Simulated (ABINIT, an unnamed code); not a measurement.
# Quasiparticle gap of Rb3Sb (Fm-3m) in ABINIT, part 2 of 3

Wanted: ground state, empty states, screening and self-energy for Rb3Sb (Fm-3m).

ABINIT 10.8.3; LDA and many-body steps on it, plane waves. Known limits of the many-body steps: not at the basis limit; screening runs away on this mesh; no spin-orbit coupling; coarse k mesh.

So far. Step 2 (Ground state): The gap is indirect, with the least direct gap 0.17 eV higher.

**3. Bands along the symmetry lines**

Level of this step: DFT, LDA, plane waves, norm-conserving pseudopotentials (ABINIT).

The cheap functional maps the bands first; the places of the edges decide which points the dearer methods must see.

Contents of run.abi:

```
acell 3*1.0 Angstrom
rprim 
  -0.000000000000 4.431586290100 4.431586290100
  4.431586290100 -0.000000000000 4.431586290100
  4.431586290100 4.431586290100 -0.000000000000
ntypat 2
znucl 37 51
natom 4
typat 1 1 1 2
xred 
  0.000000000000 -0.000000000000 0.000000000000
  0.750000000000 0.750000000000 0.750000000000
  0.250000000000 0.250000000000 0.250000000000
  0.500000000000 0.500000000000 0.500000000000
pp_dirpath "pseudos"
pseudos "Rb.upf, Sb.upf"
ecut 40
iscf -2
irdden 1
kptopt 0
nkpt 50
kpt 
  0.00000000 0.00000000 0.00000000
  0.06250000 0.00000000 0.06250000
  0.12500000 0.00000000 0.12500000
  0.18750000 0.00000000 0.18750000
  0.25000000 0.00000000 0.25000000
  0.31250000 0.00000000 0.31250000
  0.37500000 0.00000000 0.37500000
  0.43750000 0.00000000 0.43750000
  0.50000000 0.00000000 0.50000000
  0.51562500 0.03125000 0.51562500
  0.53125000 0.06250000 0.53125000
  0.54687500 0.09375000 0.54687500
  0.56250000 0.12500000 0.56250000
  0.57812500 0.15625000 0.57812500
  0.59375000 0.18750000 0.59375000
  0.60937500 0.21875000 0.60937500
  0.62500000 0.25000000 0.62500000
  0.37500000 0.37500000 0.75000000
  0.32812500 0.32812500 0.65625000
  0.28125000 0.28125000 0.56250000
  0.23437500 0.23437500 0.46875000
  0.18750000 0.18750000 0.37500000
  0.14062500 0.14062500 0.28125000
  0.09375000 0.09375000 0.18750000
  0.04687500 0.04687500 0.09375000
  0.00000000 0.00000000 0.00000000
  0.06250000 0.06250000 0.06250000
  0.12500000 0.12500000 0.12500000
  0.18750000 0.18750000 0.18750000
  0.25000000 0.25000000 0.25000000
  0.31250000 0.31250000 0.31250000
  0.37500000 0.37500000 0.37500000
  0.43750000 0.43750000 0.43750000
  0.50000000 0.50000000 0.50000000
  0.50000000 0.46875000 0.53125000
  0.50000000 0.43750000 0.56250000
  0.50000000 0.40625000 0.59375000
  0.50000000 0.37500000 0.62500000
  0.50000000 0.34375000 0.65625000
  0.50000000 0.31250000 0.68750000
  0.50000000 0.28125000 0.71875000
  0.50000000 0.25000000 0.75000000
  0.50000000 0.21875000 0.71875000
  0.50000000 0.18750000 0.68750000
  0.50000000 0.15625000 0.65625000
  0.50000000 0.12500000 0.62500000
  0.50000000 0.09375000 0.59375000
  0.50000000 0.06250000 0.56250000
  0.50000000 0.03125000 0.53125000
  0.50000000 0.00000000 0.50000000
istwfk *1
nband 32
nbdbuf 2
tolwfr 1e-08
nstep 40
prtwf 0
prtvol 0
indata_prefix "in"
outdata_prefix "out"
tmpdata_prefix "tmp"
```

Command:

```
> OMP_NUM_THREADS=1 mpirun -n 4 abinit run.abi > log
```

Numbers of over 12 decimals in the logs are rounded to 6 here.

The log of the run:

```text
.Version 10.8.3 of ABINIT. v10.8.2 released Aug 2026.

 Symmetries : space group Fm -3 m (#225); Bravais cF (face-center cubic)
[... echo of the input left out ...]
== DATASET  1 ==================================================================
-   mpi_nproc: 4, omp_nthreads: 1 (-1 if OMP is not activated)

--- !DatasetInfo
iteration_state: {dtset: 1, }
dimensions: {natom: 4, nkpt: 50, mband: 32, nsppol: 1, nspinor: 1, nspden: 1, mpw: 14232, }
cutoff_energies: {ecut:  40.0, pawecutdg:  -1.0, }
electrons: {nelect:   5.00000000E+01, charge:   0.00000000E+00, occopt:   1.00000000E+00, tsmear:   1.00000000E-02, }

 Real(R)+Recip(G) space primitive vectors, cartesian coordinates (Bohr,Bohr^-1):
 R(1)=  0.0000000  8.3744844  8.3744844  G(1)= -0.0597052  0.0597052  0.0597052
 R(2)=  8.3744844  0.0000000  8.3744844  G(2)=  0.0597052 -0.0597052  0.0597052
 R(3)=  8.3744844  8.3744844  0.0000000  G(3)=  0.0597052  0.0597052 -0.0597052
 Unit cell volume ucvol=  1.1746385E+03 bohr^3
 Angles (23,13,12)=  6.00000000E+01  6.00000000E+01  6.00000000E+01 degrees

 getcut: wavevector=  0.0000  0.0000  0.0000  ngfft=  72  72  72
         ecut(hartree)=     40.000   => boxcut(ratio)=   2.13533

--- Pseudopotential description ------------------------------------------------
- Rb Generated using ONCVPSP code by D. R. Hamann
- 37.00000   9.00000  180309                  znucl, zion, pspdat
12 -1012 2 -1 2226                            pspcod,pspxc,lmax,lloc,mmax
     nproj     2     2     2
  pspatm : epsatm=   34.43095479
         --- l  ekb(1:nproj) -->
             0    9.016699   -0.508289
             1    3.217695   -0.387021
             2    1.152608   -1.054299
 pspatm: atomic psp has been read  and splines computed

- Sb Generated using ONCVPSP code by D. R. Hamann
- 51.00000  23.00000  180309                  znucl, zion, pspdat
12 -1012 2 -1 1416                            pspcod,pspxc,lmax,lloc,mmax
     nproj     2     2     2
  pspatm : epsatm=   28.31692806
         --- l  ekb(1:nproj) -->
[...]
pspatm: atomic psp has been read  and splines computed

--------------------------------------------------------------------------------

================================================================================
 prteigrs : about to open file out_EIG
 Non-SCF case, kpt    1 (  0.00000  0.00000  0.00000), residuals and eigenvalues=
  2.62E-09  3.06E-09  4.11E-09  8.96E-09  3.77E-09  2.12E-09  2.75E-09  2.19E-09
  4.95E-09  8.85E-09  4.65E-09  4.45E-09  4.06E-09  7.04E-09  9.12E-09  3.91E-09
  6.08E-09  9.23E-09  2.41E-09  5.96E-09  9.63E-09  1.33E-09  2.30E-09  2.70E-09
[...]
-5.1344E+00 -3.4109E+00 -3.4109E+00 -3.4109E+00 -9.6369E-01 -9.2884E-01
 -9.2808E-01 -9.0954E-01 -9.0954E-01 -9.0954E-01 -9.0940E-01 -9.0940E-01
 -3.8081E-01 -3.8081E-01 -3.8081E-01 -3.4861E-01 -3.4861E-01 -3.4861E-01
[...]
2.0943E-01  2.5581E-01
[...]
Non-SCF case, kpt   49 (  0.50000  0.03125  0.53125), residuals and eigenvalues=
[...]
2.2437E-01  2.2736E-01
 Non-SCF case, kpt   50 (  0.50000  0.00000  0.50000), residuals and eigenvalues=
[...]
-3.4235E-01 -3.4235E-01 -3.4161E-01 -1.8292E-01  4.1408E-02  7.8590E-02
  7.8590E-02  1.2777E-01  1.3730E-01  2.1404E-01  2.1522E-01  2.2322E-01
  2.2322E-01  2.2764E-01

--- !ResultsGS
iteration_state: {dtset: 1, }
comment   : Summary of ground state results
lattice_vectors:
- [ -0.0000000,   8.3744844,   8.3744844, ]
- [  8.3744844,  -0.0000000,   8.3744844, ]
- [  8.3744844,   8.3744844,  -0.0000000, ]
lattice_lengths: [  11.84331,   11.84331,   11.84331, ]
lattice_angles: [ 60.000,  60.000,  60.000, ] # degrees, (23, 13, 12)
lattice_volume:   1.1746385E+03
convergence: {deltae:  0.000E+00, res2:  0.000E+00, residm:  9.999E-09, diffor:  0.000E+00, }
etotal    :  -3.34186795E+02
entropy   :   0.00000000E+00
fermie    :   7.85903924E-02
cartesian_stress_tensor: null
pressure_GPa: null
xred      :
- [  0.0000E+00,   0.0000E+00,   0.0000E+00, Rb]
- [  7.5000E-01,   7.5000E-01,   7.5000E-01, Rb]
- [  2.5000E-01,   2.5000E-01,   2.5000E-01, Rb]
- [  5.0000E-01,   5.0000E-01,   5.0000E-01, Sb]
cartesian_forces: null
force_length_stats: {min: null, max: null, mean: null, }

 Integrated electronic density in atomic spheres:
 ------------------------------------------------
 Atom  Sphere_radius  Integrated_density
[...]
================================================================================

 ----iterations are completed or convergence reached----

 Mean square residual over all n,k,spin=   52.845E-10; max=  99.985E-10
 reduced coordinates (array xred) for    4 atoms
[...]
0.250000000000      0.250000000000      0.250000000000
       0.500000000000      0.500000000000      0.500000000000

 cartesian coordinates (angstrom) at end:
    1      0.000000     0.000000     0.000000
    2      6.647379     6.647379     6.647379
    3      2.215793     2.215793     2.215793
    4      4.431586     4.431586     4.431586
 length scales=  1.889726125908  1.889726125908  1.889726125908 bohr
              =  1.000000000000  1.000000000000  1.000000000000 angstroms
 prteigrs : about to open file out_EIG
 Eigenvalues (hartree) for nkpt=  50  k points:
 kpt#   1, nband= 32, wtk=  1.00000, kpt=  0.0000  0.0000  0.0000 (reduced coord)
[...]
kpt#   2, nband= 32, wtk=  1.00000, kpt=  0.0625  0.0000  0.0625 (reduced coord)
[...]
kpt#   3, nband= 32, wtk=  1.00000, kpt=  0.1250  0.0000  0.1250 (reduced coord)
[...]
kpt#  49, nband= 32, wtk=  1.00000, kpt=  0.5000  0.0313  0.5313 (reduced coord)
[...]
kpt#  50, nband= 32, wtk=  1.00000, kpt=  0.5000  0.0000  0.5000 (reduced coord)
[...]
-0.34540   -0.34540   -0.34235   -0.34235   -0.34161   -0.18292    0.04141    0.07859
   0.07859    0.12777    0.13730    0.21404    0.21522    0.22322    0.22322    0.22764

== END DATASET(S) ==============================================================
================================================================================

 -outvars: echo values of variables after computation  --------
            nband          32
             nkpt          50
          spgroup         225
 [... the other variables as echoed above ...]

 Calculation completed.
```

Numbers from this step:

| Item | Value |
| --- | --- |
| gap | 0.2743 eV |
| k of the valence top | 0.5, 0, 0.5 |
| k of the conduction bottom | 0, 0, 0 |
| least direct gap | 0.4400 eV |

The gap is 0.274 eV, as in the run before at this level.

The electronic bands at the labelled points (eV, zero at the top of the highest filled band):

```csv
point,band 22,band 23,band 24,band 25,band 26,band 27,band 28,band 29
Γ,-7.32,-0.17,-0.17,-0.17,0.27,2.17,2.17,3.52
halfway,-7.20,-1.05,-0.08,-0.08,1.68,2.40,2.60,2.78
X,-7.12,-1.01,0.00,0.00,1.34,1.60,3.69,3.72
halfway,-7.12,-0.96,-0.16,-0.03,1.41,1.80,3.60,3.73
U,-7.12,-0.81,-0.48,-0.10,1.61,2.24,3.48,3.81
jump to K,-7.12,-0.81,-0.48,-0.10,1.61,2.24,3.48,3.81
halfway,-7.19,-0.97,-0.25,-0.19,1.91,2.67,2.83,2.96
Γ,-7.32,-0.17,-0.17,-0.17,0.27,2.17,2.17,3.52
halfway,-7.22,-0.92,-0.21,-0.21,1.65,2.65,2.65,3.05
L,-7.14,-1.13,-0.23,-0.23,2.31,2.85,3.34,3.34
halfway,-7.13,-0.92,-0.44,-0.18,2.05,2.59,3.15,3.39
W,-7.11,-0.62,-0.62,-0.19,1.58,2.77,2.77,3.67
halfway,-7.11,-0.91,-0.23,-0.10,1.47,1.98,3.48,3.73
X,-7.12,-1.01,0.00,0.00,1.34,1.60,3.69,3.72
```

The electronic bands as a text plot (rows in eV, shown from -8.0 to 3.4 only):

```
    3.2 |  ++     +         +++++++++    +++++++++++++++   ++
    2.7 |    +++++         ++++++++        ++++  +++++++++++
    2.2 |+++++++++       ++ ++++   ++++++++    ++++++++     ++
    1.7 |     ++++++++++++++    +++         +++        ++++++ +++
    1.3 |    +     ++++++          ++      +                 ++++
    0.8 |  ++                        +   ++
    0.3 |++                           +++
   -0.2 |********************************************************
   -0.6 |  **            *****   ****    ***          *******
   -1.1 |    ************     ***           ***********      ****
   -1.6 |
   -2.1 |
   -2.5 |
   -3.0 |
   -3.5 |
   -4.0 |
   -4.4 |
   -4.9 |
   -5.4 |
   -5.9 |
   -6.3 |
   -6.8 |
   -7.3 |********************************************************
   -7.8 |
         Γ           X  U|K            Γ         L        W     X
```

**4. Empty states on the mesh, 2×2×2 mesh, 337 bands**

The sums over transitions need many empty states on a uniform mesh; this step solves for them.

Contents of run.abi:

```
acell 3*1.0 Angstrom
rprim 
  -0.000000000000 4.431586290100 4.431586290100
  4.431586290100 -0.000000000000 4.431586290100
  4.431586290100 4.431586290100 -0.000000000000
ntypat 2
znucl 37 51
natom 4
typat 1 1 1 2
xred 
  0.000000000000 -0.000000000000 0.000000000000
  0.750000000000 0.750000000000 0.750000000000
  0.250000000000 0.250000000000 0.250000000000
  0.500000000000 0.500000000000 0.500000000000
pp_dirpath "pseudos"
pseudos "Rb.upf, Sb.upf"
ecut 40
ngkpt 2 2 2
nshiftk 1
shiftk 0 0 0
kptopt 1
chksymbreak 0
iscf -2
irdden 1
istwfk *1
nband 337
nbdbuf 30
tolwfr 1e-09
nstep 60
prtvol 0
indata_prefix "in"
outdata_prefix "out"
tmpdata_prefix "tmp"
```

Command:

```
> OMP_NUM_THREADS=1 mpirun -n 3 abinit run.abi > log
```

The log of the run:

```text
.Version 10.8.3 of ABINIT. v10.8.2 released Aug 2026.

 Symmetries : space group Fm -3 m (#225); Bravais cF (face-center cubic)
[... echo of the input left out ...]
== DATASET  1 ==================================================================
-   mpi_nproc: 3, omp_nthreads: 1 (-1 if OMP is not activated)

--- !DatasetInfo
iteration_state: {dtset: 1, }
dimensions: {natom: 4, nkpt: 3, mband: 337, nsppol: 1, nspinor: 1, nspden: 1, mpw: 14211, }
cutoff_energies: {ecut:  40.0, pawecutdg:  -1.0, }
electrons: {nelect:   5.00000000E+01, charge:   0.00000000E+00, occopt:   1.00000000E+00, tsmear:   1.00000000E-02, }

 Real(R)+Recip(G) space primitive vectors, cartesian coordinates (Bohr,Bohr^-1):
 R(1)=  0.0000000  8.3744844  8.3744844  G(1)= -0.0597052  0.0597052  0.0597052
 R(2)=  8.3744844  0.0000000  8.3744844  G(2)=  0.0597052 -0.0597052  0.0597052
 R(3)=  8.3744844  8.3744844  0.0000000  G(3)=  0.0597052  0.0597052 -0.0597052
 Unit cell volume ucvol=  1.1746385E+03 bohr^3
 Angles (23,13,12)=  6.00000000E+01  6.00000000E+01  6.00000000E+01 degrees

 getcut: wavevector=  0.0000  0.0000  0.0000  ngfft=  72  72  72
         ecut(hartree)=     40.000   => boxcut(ratio)=   2.13533

--- Pseudopotential description ------------------------------------------------
- Rb Generated using ONCVPSP code by D. R. Hamann
- 37.00000   9.00000  180309                  znucl, zion, pspdat
12 -1012 2 -1 2226                            pspcod,pspxc,lmax,lloc,mmax
     nproj     2     2     2
  pspatm : epsatm=   34.43095479
         --- l  ekb(1:nproj) -->
             0    9.016699   -0.508289
             1    3.217695   -0.387021
             2    1.152608   -1.054299
 pspatm: atomic psp has been read  and splines computed

- Sb Generated using ONCVPSP code by D. R. Hamann
- 51.00000  23.00000  180309                  znucl, zion, pspdat
12 -1012 2 -1 1416                            pspcod,pspxc,lmax,lloc,mmax
     nproj     2     2     2
  pspatm : epsatm=   28.31692806
         --- l  ekb(1:nproj) -->
[...]
pspatm: atomic psp has been read  and splines computed

--------------------------------------------------------------------------------

================================================================================
 prteigrs : about to open file out_EIG
 Non-SCF case, kpt    1 (  0.00000  0.00000  0.00000), residuals and eigenvalues=
  9.18E-10  4.47E-10  4.98E-10  8.45E-10  2.08E-10  4.81E-10  6.59E-10  1.22E-10
  1.59E-10  1.23E-10  1.17E-10  1.66E-10  1.78E-10  2.55E-10  3.88E-10  1.61E-10
  1.92E-10  2.71E-10  1.57E-10  2.64E-10  3.27E-10  1.17E-10  5.41E-11  6.81E-11
[...]
4.08E-05
 -5.1344E+00 -3.4109E+00 -3.4109E+00 -3.4109E+00 -9.6369E-01 -9.2884E-01
 -9.2808E-01 -9.0954E-01 -9.0954E-01 -9.0954E-01 -9.0940E-01 -9.0940E-01
 -3.8081E-01 -3.8081E-01 -3.8081E-01 -3.4861E-01 -3.4861E-01 -3.4861E-01
[...]
2.8248E+00  2.8248E+00  2.8280E+00  2.8280E+00  2.8280E+00  2.8818E+00
  2.8818E+00  2.8819E+00  2.8929E+00  2.8931E+00  2.9250E+00  2.9258E+00
  2.9261E+00
 prteigrs : prtvol=0 or 1, do not print more k-points.

--- !ResultsGS
iteration_state: {dtset: 1, }
comment   : Summary of ground state results
lattice_vectors:
- [ -0.0000000,   8.3744844,   8.3744844, ]
- [  8.3744844,  -0.0000000,   8.3744844, ]
- [  8.3744844,   8.3744844,  -0.0000000, ]
lattice_lengths: [  11.84331,   11.84331,   11.84331, ]
lattice_angles: [ 60.000,  60.000,  60.000, ] # degrees, (23, 13, 12)
lattice_volume:   1.1746385E+03
convergence: {deltae:  0.000E+00, res2:  0.000E+00, residm:  9.958E-10, diffor:  0.000E+00, }
etotal    :  -3.34186795E+02
entropy   :   0.00000000E+00
fermie    :   7.85903924E-02
cartesian_stress_tensor: null
pressure_GPa: null
xred      :
- [  0.0000E+00,   0.0000E+00,   0.0000E+00, Rb]
- [  7.5000E-01,   7.5000E-01,   7.5000E-01, Rb]
- [  2.5000E-01,   2.5000E-01,   2.5000E-01, Rb]
- [  5.0000E-01,   5.0000E-01,   5.0000E-01, Sb]
cartesian_forces: null
force_length_stats: {min: null, max: null, mean: null, }

 Integrated electronic density in atomic spheres:
 ------------------------------------------------
 Atom  Sphere_radius  Integrated_density
[...]
================================================================================

 ----iterations are completed or convergence reached----

 Mean square residual over all n,k,spin=   35.244E-11; max=  99.581E-11
 reduced coordinates (array xred) for    4 atoms
[...]
0.250000000000      0.250000000000      0.250000000000
       0.500000000000      0.500000000000      0.500000000000

 cartesian coordinates (angstrom) at end:
    1      0.000000     0.000000     0.000000
    2      6.647379     6.647379     6.647379
    3      2.215793     2.215793     2.215793
    4      4.431586     4.431586     4.431586
 length scales=  1.889726125908  1.889726125908  1.889726125908 bohr
              =  1.000000000000  1.000000000000  1.000000000000 angstroms
 prteigrs : about to open file out_EIG
 Eigenvalues (hartree) for nkpt=   3  k points:
 kpt#   1, nband=337, wtk=  0.12500, kpt=  0.0000  0.0000  0.0000 (reduced coord)
[...]
2.81921    2.81921    2.81936    2.82480    2.82480    2.82480    2.82800    2.82800
   2.82800    2.88182    2.88183    2.88185    2.89290    2.89312    2.92496    2.92585
   2.92615
 prteigrs : prtvol=0 or 1, do not print more k-points.

== END DATASET(S) ==============================================================
================================================================================

 -outvars: echo values of variables after computation  --------
            nband         337
             nkpt           3
          spgroup         225
 [... the other variables as echoed above ...]

 Calculation completed.
```

Numbers from this step:

```yaml
gap: 0.2743 eV
k_of_the_valence_top: 0.5, 0.5, 0
k_of_the_conduction_bottom: 0, 0, 0
least_direct_gap: 0.4400 eV
k_points_computed: 3
lowest_point_of_the_top_converged_band_above_the_valence_top: 72.6272 eV
```

On this mesh the gap is 0.274 eV.

(Part 2 of 3 ends here.)

[Paths, hosts, dates, memory and timing lines, banners, echoed tables and standing remarks are left out of the program output.]

[Logs are printed without paths, hosts, clocks, repeated set-up lines and the standing remarks that a program may print on its own settings, such as how far it seeks lower states.]

[Runs of the session that timed out or met a known fault of the program may be left out.]

[Hosts, paths, dates, database ids (printed as entryN), source tags and the programs' standing remarks are cut or masked in the printed files.]

[G0W0 gaps are taken among the corrected bands and points alone; a level outside them can change the order at an edge.]

[Where the unnamed code stands beside ABINIT at settings called matched, ABINIT's density can come from a denser mesh and the files from another edition; pairs whose starting gaps differed by over 0.03 eV were left out, so agreement reads better than it is.]
